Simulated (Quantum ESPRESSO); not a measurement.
# Angle-resolved view of bilayer GeS, part 2 of 10

Wanted: the bands by layer, the work function or ionisation potential, and valence spectra of bilayer GeS.

Quantum ESPRESSO 7.5; DFT, PBEsol, plane waves, ultrasoft GBRV pseudopotentials, scalar-relativistic (the session's first sound run).

So far, gap on the k-mesh (eV): step 2 (the crystal that the slab is cut from: self-consistent run) 1.05.

**3. The crystal that the slab is cut from: levels for the DOS**

The levels for the density of states are solved on the fixed potential, without another SCF cycle.

nscf.in

```
&control
  calculation = 'nscf'
  prefix = 'pes'
  outdir = './tmp'
  pseudo_dir = './pp'
  verbosity = 'high'
/
&system
  ibrav = 0
  nat = 8
  ntyp = 2
  ecutwfc = 40.0
  ecutrho = 200.0
  occupations = 'smearing'
  nbnd = 52
  smearing = 'fd'
  degauss = 0.00147
/
&electrons
  conv_thr = 4.8e-08
  mixing_beta = 0.5
  electron_maxstep = 120
  diago_full_acc = .true.
/
ATOMIC_SPECIES
Ge 72.6300 ge_pbesol_v1.4.uspp.F.UPF
S 32.0600 s_pbesol_v1.4.uspp.F.UPF
CELL_PARAMETERS angstrom
 10.481000000 0.000000000 0.000000000
 0.000000000 3.646000000 0.000000000
 0.000000000 0.000000000 4.299000000
ATOMIC_POSITIONS crystal
Ge 0.877900000 0.750000000 0.872300000
Ge 0.622100000 0.250000000 0.372300000
Ge 0.377900000 0.750000000 0.627700000
Ge 0.122100000 0.250000000 0.127700000
S 0.150500000 0.750000000 0.497700000
S 0.349500000 0.250000000 0.997700000
S 0.650500000 0.750000000 0.002300000
S 0.849500000 0.250000000 0.502300000
K_POINTS automatic
4 10 8 0 0 0
```

On the command line:

```
OMP_NUM_THREADS=1 mpirun -n 4 pw.x -nk 4 -in nscf.in > nscf.out
```

The program printed:

```text
[banner, memory and clock lines left out]
Program PWSCF v.7.5 starts

          URL

     Atomic positions and unit cell read from directory:
     ./tmp/pes.save/

     Message from routine setup:
     using ibrav=0 with symmetry is DISCOURAGED, use correct ibrav instead

     G-vector sticks info

     bravais-lattice index     =            0
     lattice parameter (alat)  =      19.8062  a.u.
     unit-cell volume          =    1108.6218 (a.u.)^3
     number of atoms/cell      =            8
     number of atomic types    =            2
     number of electrons       =        80.00
     number of Kohn-Sham states=           52
     kinetic-energy cutoff     =      40.0000  Ry
     charge density cutoff     =     200.0000  Ry
     Exchange-correlation= SLA  PW   PSX  PSC
                           (   1   4  10   8   0   0   0)

     celldm(1)=  19.806220  celldm(2)=   0.000000  celldm(3)=   0.000000
     celldm(4)=   0.000000  celldm(5)=   0.000000  celldm(6)=   0.000000

     crystal axes: (cart. coord. in units of alat)
               a(1) = (   1.000000   0.000000   0.000000 )
               a(2) = (   0.000000   0.347868   0.000000 )
               a(3) = (   0.000000   0.000000   0.410171 )

     reciprocal axes: (cart. coord. in units 2 pi/alat)
               b(1) = (  1.000000  0.000000  0.000000 )
               b(2) = (  0.000000  2.874657  0.000000 )
               b(3) = (  0.000000  0.000000  2.438009 )

     PseudoPot. # 1 for Ge read from file:
     ./pp/ge_pbesol_v1.4.uspp.F.UPF
     Pseudo is Ultrasoft + core correction, Zval = 14.0
     Generated by new atomic code, or converted to UPF format
     Using radial grid of  873 points,  6 beta functions with:
                l(1) =   0
                l(2) =   0
                l(3) =   1
                l(4) =   1
                l(5) =   2
                l(6) =   2
     Q(r) pseudized with  8 coefficients,  rinner =    1.400   1.400   1.400
                                                       1.400   1.400

     PseudoPot. # 2 for S  read from file:
     ./pp/s_pbesol_v1.4.uspp.F.UPF
     Pseudo is Ultrasoft + core correction, Zval =  6.0
     Generated by new atomic code, or converted to UPF format
     Using radial grid of  907 points,  6 beta functions with:
                l(1) =   0
                l(2) =   0
                l(3) =   1
                l(4) =   1
                l(5) =   2
                l(6) =   2
     Q(r) pseudized with  8 coefficients,  rinner =    1.300   1.300   1.300
                                                       1.300   1.300

     atomic species   valence    mass     pseudopotential
     Ge               14.00    72.63000     Ge( 1.00)
     S                 6.00    32.06000     S ( 1.00)

      8 Sym. Ops., with inversion, found ( 6 have fractional translation)

                                    s                        frac. trans.

      isym =  1     identity

 cryst.   s( 1) = (     1          0          0      )
                  (     0          1          0      )
                  (     0          0          1      )

 cart.    s( 1) = (  1.0000000  0.0000000  0.0000000 )
                  (  0.0000000  1.0000000  0.0000000 )
                  (  0.0000000  0.0000000  1.0000000 )

      isym =  2     180 deg rotation - cart. axis [0,0,1]

 cryst.   s( 2) = (    -1          0          0      )    f =(  0.5000000 )
                  (     0         -1          0      )       (  0.0000000 )
                  (     0          0          1      )       ( -0.5000000 )

 cart.    s( 2) = ( -1.0000000  0.0000000  0.0000000 )    f =(  0.5000000 )
                  (  0.0000000 -1.0000000  0.0000000 )       (  0.0000000 )
                  (  0.0000000  0.0000000  1.0000000 )       ( -0.2050854 )

      isym =  3     180 deg rotation - cart. axis [0,1,0]

 cryst.   s( 3) = (    -1          0          0      )    f =(  0.0000000 )
                  (     0          1          0      )       ( -0.5000000 )
                  (     0          0         -1      )       (  0.0000000 )

 cart.    s( 3) = ( -1.0000000  0.0000000  0.0000000 )    f =(  0.0000000 )
                  (  0.0000000  1.0000000  0.0000000 )       ( -0.1739338 )
                  (  0.0000000  0.0000000 -1.0000000 )       (  0.0000000 )

      isym =  4     180 deg rotation - cart. axis [1,0,0]

 cryst.   s( 4) = (     1          0          0      )    f =(  0.5000000 )
                  (     0         -1          0      )       ( -0.5000000 )
                  (     0          0         -1      )       (  0.5000000 )

 cart.    s( 4) = (  1.0000000  0.0000000  0.0000000 )    f =(  0.5000000 )
                  (  0.0000000 -1.0000000  0.0000000 )       ( -0.1739338 )
                  (  0.0000000  0.0000000 -1.0000000 )       (  0.2050854 )

      isym =  5     inversion

 cryst.   s( 5) = (    -1          0          0      )
                  (     0         -1          0      )
                  (     0          0         -1      )

 cart.    s( 5) = ( -1.0000000  0.0000000  0.0000000 )
                  (  0.0000000 -1.0000000  0.0000000 )
                  (  0.0000000  0.0000000 -1.0000000 )

      isym =  6     inv. 180 deg rotation - cart. axis [0,0,1]

 cryst.   s( 6) = (     1          0          0      )    f =(  0.5000000 )
                  (     0          1          0      )       (  0.0000000 )
                  (     0          0         -1      )       (  0.5000000 )

 cart.    s( 6) = (  1.0000000  0.0000000  0.0000000 )    f =(  0.5000000 )
                  (  0.0000000  1.0000000  0.0000000 )       (  0.0000000 )
                  (  0.0000000  0.0000000 -1.0000000 )       (  0.2050854 )

      isym =  7     inv. 180 deg rotation - cart. axis [0,1,0]

 cryst.   s( 7) = (     1          0          0      )    f =(  0.0000000 )
                  (     0         -1          0      )       ( -0.5000000 )
                  (     0          0          1      )       (  0.0000000 )

 cart.    s( 7) = (  1.0000000  0.0000000  0.0000000 )    f =(  0.0000000 )
                  (  0.0000000 -1.0000000  0.0000000 )       ( -0.1739338 )
                  (  0.0000000  0.0000000  1.0000000 )       (  0.0000000 )

      isym =  8     inv. 180 deg rotation - cart. axis [1,0,0]

 cryst.   s( 8) = (    -1          0          0      )    f =(  0.5000000 )
                  (     0          1          0      )       ( -0.5000000 )
                  (     0          0          1      )       ( -0.5000000 )

 cart.    s( 8) = ( -1.0000000  0.0000000  0.0000000 )    f =(  0.5000000 )
                  (  0.0000000  1.0000000  0.0000000 )       ( -0.1739338 )
                  (  0.0000000  0.0000000  1.0000000 )       ( -0.2050854 )

[...]
occupation numbers
[...]
0.0000   0.0000   0.0000   0.0000

          k = 0.0000 0.2875 0.0000 (  4748 PWs)   bands (ev):

[...]
12.3916  13.1583  13.5331  13.6157

     occupation numbers
[...]
0.0000   0.0000   0.0000   0.0000

          k = 0.0000 0.2875 0.3048 (  4721 PWs)   bands (ev):

[...]
12.0118  12.9752  13.0749  13.6625

     occupation numbers
[...]
0.0000   0.0000   0.0000   0.0000

          k = 0.0000 0.2875 0.6095 (  4709 PWs)   bands (ev):

[...]
11.9295  12.3849  12.4800  13.7924

     occupation numbers
[...]
0.0000   0.0000   0.0000   0.0000

          k = 0.0000 0.2875 0.9143 (  4735 PWs)   bands (ev):

[...]
occupation numbers
[...]
k = 0.0000 0.2875-1.2190 (  4722 PWs)   bands (ev):

[...]
occupation numbers
[...]
k = 0.0000 0.5749 0.0000 (  4742 PWs)   bands (ev):

[...]
occupation numbers
[...]
k = 0.0000 0.5749 0.3048 (  4734 PWs)   bands (ev):

[...]
occupation numbers
[...]
k = 0.0000 0.5749 0.6095 (  4729 PWs)   bands (ev):

[...]
occupation numbers
[...]
k = 0.0000 0.5749 0.9143 (  4737 PWs)   bands (ev):

[...]
occupation numbers
[...]
k = 0.0000 0.5749-1.2190 (  4718 PWs)   bands (ev):

[...]
occupation numbers
[...]
k = 0.0000 0.8624 0.0000 (  4726 PWs)   bands (ev):

[...]
occupation numbers
[...]
k = 0.0000 0.8624 0.3048 (  4743 PWs)   bands (ev):

[...]
k = 0.0000 0.8624 0.6095 (  4750 PWs)   bands (ev):

[...]
k = 0.0000 0.8624 0.9143 (  4743 PWs)   bands (ev):

[...]
k = 0.0000 0.8624-1.2190 (  4734 PWs)   bands (ev):

[...]
k = 0.0000 1.1499-1.2190 (  4748 PWs)   bands (ev):

[...]
k = 0.0000-1.4373 0.0000 (  4746 PWs)   bands (ev):

[...]
k = 0.0000-1.4373 0.3048 (  4728 PWs)   bands (ev):

[...]
k = 0.0000-1.4373 0.6095 (  4754 PWs)   bands (ev):

[...]
k = 0.0000-1.4373 0.9143 (  4756 PWs)   bands (ev):

[...]
k = 0.0000-1.4373-1.2190 (  4764 PWs)   bands (ev):

[...]
k = 0.2500 0.0000-1.2190 (  4740 PWs)   bands (ev):

[...]
k = 0.2500 0.2875-1.2190 (  4732 PWs)   bands (ev):

[...]
k = 0.2500 0.5749-1.2190 (  4736 PWs)   bands (ev):

[...]
k = 0.2500 0.8624 0.0000 (  4744 PWs)   bands (ev):

[...]
k = 0.2500 0.8624 0.3048 (  4743 PWs)   bands (ev):

[...]
k = 0.2500 0.8624 0.6095 (  4738 PWs)   bands (ev):

[...]
k = 0.2500 0.8624 0.9143 (  4752 PWs)   bands (ev):

[...]
k = 0.2500 0.8624-1.2190 (  4748 PWs)   bands (ev):

[...]
k = 0.2500 1.1499 0.0000 (  4746 PWs)   bands (ev):

[...]
k = 0.2500 1.1499 0.3048 (  4737 PWs)   bands (ev):

[...]
k = 0.2500 1.1499 0.6095 (  4742 PWs)   bands (ev):

[...]
k = 0.2500 1.1499 0.9143 (  4758 PWs)   bands (ev):

[...]
k = 0.2500 1.1499-1.2190 (  4750 PWs)   bands (ev):

[...]
k = 0.2500-1.4373 0.0000 (  4724 PWs)   bands (ev):

[...]
k = 0.2500-1.4373 0.3048 (  4742 PWs)   bands (ev):

[...]
k = 0.2500-1.4373 0.6095 (  4736 PWs)   bands (ev):

[...]
k = 0.2500-1.4373 0.9143 (  4756 PWs)   bands (ev):

[...]
k = 0.2500-1.4373-1.2190 (  4760 PWs)   bands (ev):

[...]
k =-0.5000 0.0000 0.0000 (  4744 PWs)   bands (ev):

[...]
k =-0.5000 0.0000 0.3048 (  4718 PWs)   bands (ev):

[...]
k =-0.5000 0.0000 0.6095 (  4712 PWs)   bands (ev):

[...]
k =-0.5000 0.0000 0.9143 (  4732 PWs)   bands (ev):

[...]
k =-0.5000 0.0000-1.2190 (  4724 PWs)   bands (ev):

[...]
k =-0.5000 0.2875 0.0000 (  4718 PWs)   bands (ev):

[...]
k =-0.5000 0.2875 0.3048 (  4706 PWs)   bands (ev):

[...]
k =-0.5000 0.2875 0.6095 (  4732 PWs)   bands (ev):

[...]
k =-0.5000 0.2875 0.9143 (  4720 PWs)   bands (ev):

[...]
k =-0.5000 0.2875-1.2190 (  4744 PWs)   bands (ev):

[...]
k =-0.5000 0.5749 0.0000 (  4740 PWs)   bands (ev):

[...]
k =-0.5000 0.5749 0.3048 (  4736 PWs)   bands (ev):

[...]
k =-0.5000 0.5749 0.6095 (  4736 PWs)   bands (ev):

[...]
k =-0.5000 0.5749 0.9143 (  4740 PWs)   bands (ev):

[...]
k =-0.5000 0.5749-1.2190 (  4736 PWs)   bands (ev):

[...]
k =-0.5000 0.8624 0.0000 (  4762 PWs)   bands (ev):

[...]
k =-0.5000 0.8624 0.3048 (  4746 PWs)   bands (ev):

[...]
k =-0.5000 0.8624 0.6095 (  4742 PWs)   bands (ev):

[...]
k =-0.5000 0.8624 0.9143 (  4746 PWs)   bands (ev):

[...]
k =-0.5000 0.8624-1.2190 (  4748 PWs)   bands (ev):

[...]
occupation numbers
[...]
k =-0.5000 1.1499 0.0000 (  4742 PWs)   bands (ev):

[...]
occupation numbers
[...]
k =-0.5000 1.1499 0.3048 (  4744 PWs)   bands (ev):

[...]
occupation numbers
[...]
k =-0.5000 1.1499 0.6095 (  4734 PWs)   bands (ev):

[...]
occupation numbers
[...]
0.0000   0.0000   0.0000   0.0000

          k =-0.5000 1.1499 0.9143 (  4744 PWs)   bands (ev):

[...]
13.2240  13.2240  14.1845  14.1845

     occupation numbers
[...]
0.0000   0.0000   0.0000   0.0000

          k =-0.5000 1.1499-1.2190 (  4764 PWs)   bands (ev):

[...]
14.1655  14.1655  14.2454  14.2454

     occupation numbers
[...]
0.0000   0.0000   0.0000   0.0000

          k =-0.5000-1.4373 0.0000 (  4708 PWs)   bands (ev):

[...]
11.5488  11.5488  11.5488  11.5488

     occupation numbers
[...]
0.0000   0.0000   0.0000   0.0000

          k =-0.5000-1.4373 0.3048 (  4728 PWs)   bands (ev):

[...]
-16.9071 -16.9071 -16.9071 -16.9071  -5.3799  -5.3799  -5.3799  -5.3799
    -0.9111  -0.9111  -0.9111  -0.9111   3.5578   3.5578   3.5578   3.5578
     4.7048   4.7048   4.7048   4.7048   5.9180   5.9180   5.9180   5.9180
     9.2625   9.2625   9.2625   9.2625  10.7204  10.7204  10.7204  10.7204
    11.5231  11.5231  11.5231  11.5231

     occupation numbers
     1.0000   1.0000   1.0000   1.0000   1.0000   1.0000   1.0000   1.0000
     1.0000   1.0000   1.0000   1.0000   1.0000   1.0000   1.0000   1.0000
     1.0000   1.0000   1.0000   1.0000   1.0000   1.0000   1.0000   1.0000
     1.0000   1.0000   1.0000   1.0000   1.0000   1.0000   1.0000   1.0000
     1.0000   1.0000   1.0000   1.0000   1
```

Wall time 80 s (4 MPI ranks of Intel Xeon Platinum 8488C (Sapphire Rapids), shared host); 5.3 min of CPU time.

This step gave:

- Fermi energy: 7.872 eV

(Continued in part 3 of 10.)

[Logs are printed without paths, hosts, clocks, repeated set-up lines and the standing remarks that a program may print on its own settings, such as how far it seeks lower states.]

[Hosts, paths, dates, database ids (printed as entryN), source tags and the programs' standing remarks are cut or masked in the printed files.]

[Maps of the electrostatic potential energy from the unnamed code leave out the sawtooth potential of an applied field or a dipole correction, so their vacuum need not be flat; work functions include it.]
